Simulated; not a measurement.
# GaP (F-43m): modes against biaxial strain in the (001) plane, part 3 of 3

Aim: how do the optical modes of GaP (F-43m) shift and split under this strain?

DFT PBE, scalar-relativistic, plane waves, PAW; PAW set soft_1.

So far, gap on the k-mesh (eV): step 2 (relaxation) 1.58; step 3 (tight relaxation) 1.58; step 4 (modes at rest) 1.58; step 5 (relaxation of a member: biaxial strain of +4 % in the (001) plane) 0.957; step 6 (modes of this member: biaxial strain of +4 % in the (001) plane) 0.957. Also mean high-frequency dielectric constant: step 4 10.6; step 6 11.3.

### 7. A member of the series: biaxial strain of -4 % in the (001) plane

The cell takes a biaxial strain of -4 % in the (001) plane. The strained lengths are held, while the rest of the cell and the atoms relax.

File input.yaml:

```yaml
crystal:
  lattice:
    - [0.0, 2.6431295345, 2.8218579705]
    - [2.6431295345, 0.0, 2.8218579705]
    - [2.6431295345, 2.6431295345, 0.0]
  atoms:
    - { symbol: P, position: [0.75, 0.75, 0.75] }
    - { symbol: Ga, position: [0.0, 0.0, 0.0] }
  conventional_axes: [[-1, 1, 1], [1, -1, 1], [1, 1, -1]]
kpoints:
  mp_grid: { grid: [12, 12, 12] }
hamiltonian:
  xc: pbe
  pseudopotentials: { kind: paw, paw: { folder: soft_1 } }
scf:
  occupations: { method: fixed }
output:
  forces: true
  stress: true
  eigenvalues: true
relax:
  adjacent_minimum: "off"
  f_tol: 0.001
  max_steps: 60
  cell: { stress_tol: 0.01, fix: [a, b, gamma] }
```

Started as:

```bash
dft run input.yaml --threads 4 --pin off --max-ram 10240MiB --backend cpu --events-out ev --progress --plain --runs-dir out
```

Numbers of over 12 decimals in the logs are rounded to 6 here.

The log of the run:

```text
[...]
Crystal: 2 atoms, lattice volume = 39.428 Å³
Basis set: ecut = 420 eV, 773 PW (Γ), exchange–correlation on 54×54×50 points (8 copies of the dense FFT grid, shifted against one another)
Bands: 13, of which v1, the nominal top of the filled ones, is band 9 counted from 1 (8 counted from 0)
Symmetry: 8 space group operations
[...]
k-points: 163 of 1728 (time reversal used)
[...]
k-point 162: bands = [... 5 lower, -2.4932, 0.1511, 4.9241, 4.9241, 9.2950, 9.5926, 18.0436, 18.0436]
--- Relaxed structure (3 steps of the walk, 3 accepted, 1 SCFs on fresh bases) ---
[...]
cell:  # Å, volume = 39.7438 Å³
    - [0, 2.6431295345, 2.844478]
    - [2.6431295345, 0, 2.844478]
    - [2.6431295345, 2.6431295345, 0]
  atoms:
    - { symbol: P, position: [0.750000, 0.750000, 0.750000] }
    - { symbol: Ga, position: [0, 0, 0] }
[key lines of the parts left out:]
SCF converged after 7 iterations
Free energy (F): -4539.504044 eV
Fermi energy:    7.462921 eV
P = ⅓ Tr σ = 4.0971 GPa (40.971 kbar)
```

It took 10 s on 4 threads of Arm Neoverse V1, shared host; peak memory 0.42 GiB.

Step by step:

| step | energy less that of the first step (eV) | largest force component (eV/Å) | pressure (GPa) | volume (Å³) |
| --- | --- | --- | --- | --- |
| 1 | 0.0000 | 0.0000 | 4.89 | 39.43 |
| 2 | -0.0012 | 0.0000 | 4.26 | 39.68 |
| 3 | -0.0012 | 0.0000 | 4.10 | 39.74 |
| 4* | -0.0013 | 0.0000 | 4.10 | 39.74 |

Relaxation steps marked * repeat the geometry before them on a plane-wave basis chosen anew for their cell, so energy and pressure can jump there.

Forces are held to the 8 operations that the run works with; a distortion that breaks them can't arise in this run.

```
conventional cell, symmetrised  before  after  change
                         a (Å)   3.738  3.738  +0.0 %
                         b (Å)   3.738  3.738  +0.0 %
                         c (Å)   5.644  5.689  +0.8 %
              volume (Å³/atom)   19.71  19.87  +0.8 %
```

Final coordinates:

```xyz
2
Lattice="0.0000 2.6431 2.8445 2.6431 0.0000 2.8445 2.6431 2.6431 0.0000" Properties=species:S:1:pos:R:3 pbc="T T T"
P     3.9647    3.9647    4.2667
Ga    0.0000    0.0000    0.0000
```

This step gave:

```
pressure          : 4.097 GPa
gap on the k-mesh : 1.203 eV
volume per atom   : 19.87 Å³
```

The forces vanish by symmetry.

For the gap on the k-mesh, step 5 gave 0.957 eV; this run, with strain -4 %, gives 1.20 eV.

### 8. Modes of this member: biaxial strain of -4 % in the (001) plane

The zone-centre modes follow for biaxial strain of -4 % in the (001) plane, with the response to a field.

input.yaml, the sections that differ from step 7:

```yaml
crystal:
  lattice:
    - [0.0, 2.6431295345, 2.8444779769]
    - [2.6431295345, 0.0, 2.8444779769]
    - [2.6431295345, 2.6431295345, 0.0]
  atoms:
    - { symbol: P, position: [0.75, 0.75, 0.75] }
    - { symbol: Ga, position: [0.0, 0.0, 0.0] }
output:
  eigenvalues: true
phonons:
  method: dfpt
  dielectric: true
  rigid_motions: translations
# kpoints, hamiltonian, scf: as in step 7
# relax: removed
```

The log of the run:

```text
[...]
Crystal: 2 atoms, lattice volume = 39.744 Å³
Basis set: ecut = 420 eV, 781 PW (Γ), exchange–correlation on 54×54×54 points (8 copies of the dense FFT grid, shifted against one another)
Bands: 13, of which v1, the nominal top of the filled ones, is band 9 counted from 1 (8 counted from 0)
Symmetry: 8 space group operations
k-points: 868 of 1728 (irreducible under 1 space group operation, time reversal used)
[...]
optical modes at Γ + LO–TO along q̂ = [1.0000, 0.0000, 0.0000]:
      ω (cm⁻¹)  modes    IR ((D/Å)²/amu)
[...]
optical modes at Γ + LO–TO along q̂ = [0.0000, 1.0000, 0.0000]:
      ω (cm⁻¹)  modes    IR ((D/Å)²/amu)
[...]
366.63      1             5.9463
        392.42      1             4.4328
  optical modes at Γ + LO–TO along q̂ = [0.0000, 0.0000, 1.0000]:
      ω (cm⁻¹)  modes    IR ((D/Å)²/amu)
        361.41      2             8.8657
        404.53      1             5.9463
[key lines of the parts left out:]
SCF converged after 8 iterations
Free energy (F): -4539.504044 eV
Fermi energy:    7.462919 eV
```

Wall time 1.9 min (4 threads); peak memory 1.8 GiB; 7.5 min of CPU time.

This step gave:

| Item | Value |
| --- | --- |
| sum-rule residual before enforcement | 1.48e-4 eV/Å² |
| miss of the charge sum rule | 0.001966 e |
| estimated error of the dielectric tensor | 0.03169 |
| estimated error of the Born charges | 0.01518 e |
| highest optical mode at the zone centre (no LO-TO term) | 366.6 cm⁻¹ |
| lowest optical zone-centre mode | 361.4 cm⁻¹ |
| mean high-frequency dielectric constant | 10.42 |
| largest Born charge (third of the trace) | -2.137 e |
| mean static dielectric constant | 12.43 |
| top of the zone-centre spectrum with the field | 404.5 cm⁻¹ |

Without the LO-TO term. Patterns of degenerate modes are one choice out of their space. The modes at Γ (shares of kinetic energy by element, %):

```
mode  frequency (cm⁻¹)  symmetry  P %  Ga %
   1               0.0  acoustic   31    69
   2               0.0  acoustic   31    69
   3               0.0  acoustic   31    69
   4             361.4         E   69    31
   5             361.4         E   69    31
   6             366.6        B2   69    31
```

Transverse modes. Infrared lines, with heights relative to the strongest:

```
position (cm⁻¹)  label  relative intensity
            361      E                 100
            367     B2                  67
```

Without the LO-TO term the lowest optical mode is real, 361 cm⁻¹, and the highest lies at 366.6 cm⁻¹.

The log warns of the k mesh: “the force constants stand on the 12×12×12 k-mesh, whose period is 12.60 times the interband length at k = (0.0000, 0.0000, 0.0000), direct gap 1.776 eV, under 14: take them and everything formed from them as unconverged”. So the frequencies of this run count as unconverged too.

### 9. All members side by side

The members are set side by side, also those not shown above.

Stress is positive in compression; energies are extrapolated to zero smearing, and E0 is that at rest; the axis is the normal of the plane; the edges not held and the atoms are relaxed in each cell. State of the crystal along the series:

```
strain (%)  in-plane stress (GPa)  free strain along [001] (%)  E - E0 (meV/atom)  gap on mesh (eV)  ε∞ along the axis  ε∞ across the axis, mean  ε0 along the axis  ε0 across the axis, mean  largest Born charge in size, a third of the trace (e)  top mode with the field, highest of q along x, y and z (cm⁻¹)
        -4                  6.143                        3.313              30.45             1.203              10.92                     10.17              13.29                     11.99                                                  2.137                                                          404.5
        -3                  4.454                        2.491              16.77             1.318              10.79                     10.25              13.13                     12.15                                                  2.149                                                          398.1
        -2                  2.871                        1.667                7.3             1.429               10.7                     10.35                 13                     12.35                                                  2.163                                                          391.7
        -1                   1.39                       0.8376               1.79             1.538              10.64                     10.47              12.91                     12.58                                                  2.178                                                          385.3
         0               0.006546                            0                  0             1.578              10.62                     10.62              12.85                     12.85                                                  2.196                                                          379.1
         1                 -1.288                      -0.8379              1.695             1.418              10.64                      10.8              12.83                     13.17                                                  2.216                                                          375.1
         2                 -2.493                       -1.688              6.651             1.261              10.69                     11.01              12.86                     13.54                                                  2.238                                                            371
         3                 -3.615                       -2.549              14.65             1.107               10.8                     11.25              12.92                     13.96                                                  2.261                                                          366.6
         4                 -4.657                        -3.42              25.49             0.957              10.95                     11.53              13.04                     14.44                                                  2.287                                                            362
```

Without the LO-TO term; optical modes are counted from below at rest and tracked from member to member by their patterns, and modes that stay within 0.3 cm⁻¹ of each other stand once; labels, where given, are those at rest; the edges not held and the atoms are relaxed in each cell. Optical modes along the series:

| strain (%) | optical mode 1 T2, singlet (cm⁻¹) | optical mode 2 T2, doublet (cm⁻¹) |
| --- | --- | --- |
| -4 | 366.6 | 361.4 |
| -3 | 360.9 | 357.6 |
| -2 | 355.3 | 353.6 |
| -1 | 349.9 | 349.2 |
| 0 | 344.6 | 344.6 |
| 1 | 339.5 | 339.7 |
| 2 | 334.5 | 334.5 |
| 3 | 329.7 | 329.1 |
| 4 | 325 | 323.4 |

Value and slope at zero strain of a cubic (a lower polynomial where under five rows exist) through the rows within 2 % of rest. Slopes at rest:

```csv
mode,frequency (cm⁻¹),shift per percent of strain (cm⁻¹),shift per GPa of compressive stress (cm⁻¹)
"optical mode 1 T2, singlet",344.6,-5.19,3.88
"optical mode 2 T2, doublet",344.6,-4.77,3.57
```

### 10. Summary of results

| Property | Result |
| --- | --- |
| members | 9 |
| highest optical mode at the zone centre (no LO-TO term), at rest | 344.6 cm⁻¹ |
| biaxial modulus in the (001) plane | 134 GPa |
| optical mode 1 T2, singlet, shift per percent | -5.19 cm⁻¹ |
| optical mode 2 T2, doublet, shift per percent | -4.77 cm⁻¹ |

In words: The stress changes by 1.34 GPa for each percent, a biaxial modulus of 134 GPa in the (001) plane. For each percent the free edge responds with -0.84 %. The strain lowers the symmetry: the level at 344.6 cm⁻¹ splits, into 366.6 and 361.4 cm⁻¹ at -4 %. The fastest shift in the table of slopes is -5.2 cm⁻¹ for each percent (optical mode 1 T2, singlet), or 3.9 cm⁻¹ for each GPa of compressive stress. For small strain, the measured shift of a line that Raman or infrared light can see, divided by its slope, estimates the stress, if the state of stress is of this kind. For infrared-active modes these slopes hold for the transverse lines; longitudinal ones carry the field and shift otherwise. With the field response the log warns that the k mesh is coarse for the force constants too, so the frequencies are to be taken as unconverged. These are harmonic frequencies at zero temperature: anharmonic shifts, linewidths and thermal expansion are left out. Only the zone centre was solved, so an instability at another wavevector cannot show here.

[Logs are printed without paths, hosts, clocks, repeated set-up lines and the standing remarks that a program may print on its own settings, such as how far it seeks lower states.]

[Hosts, paths, dates, database ids (printed as entryN), source tags and the programs' standing remarks are cut or masked in the printed files.]
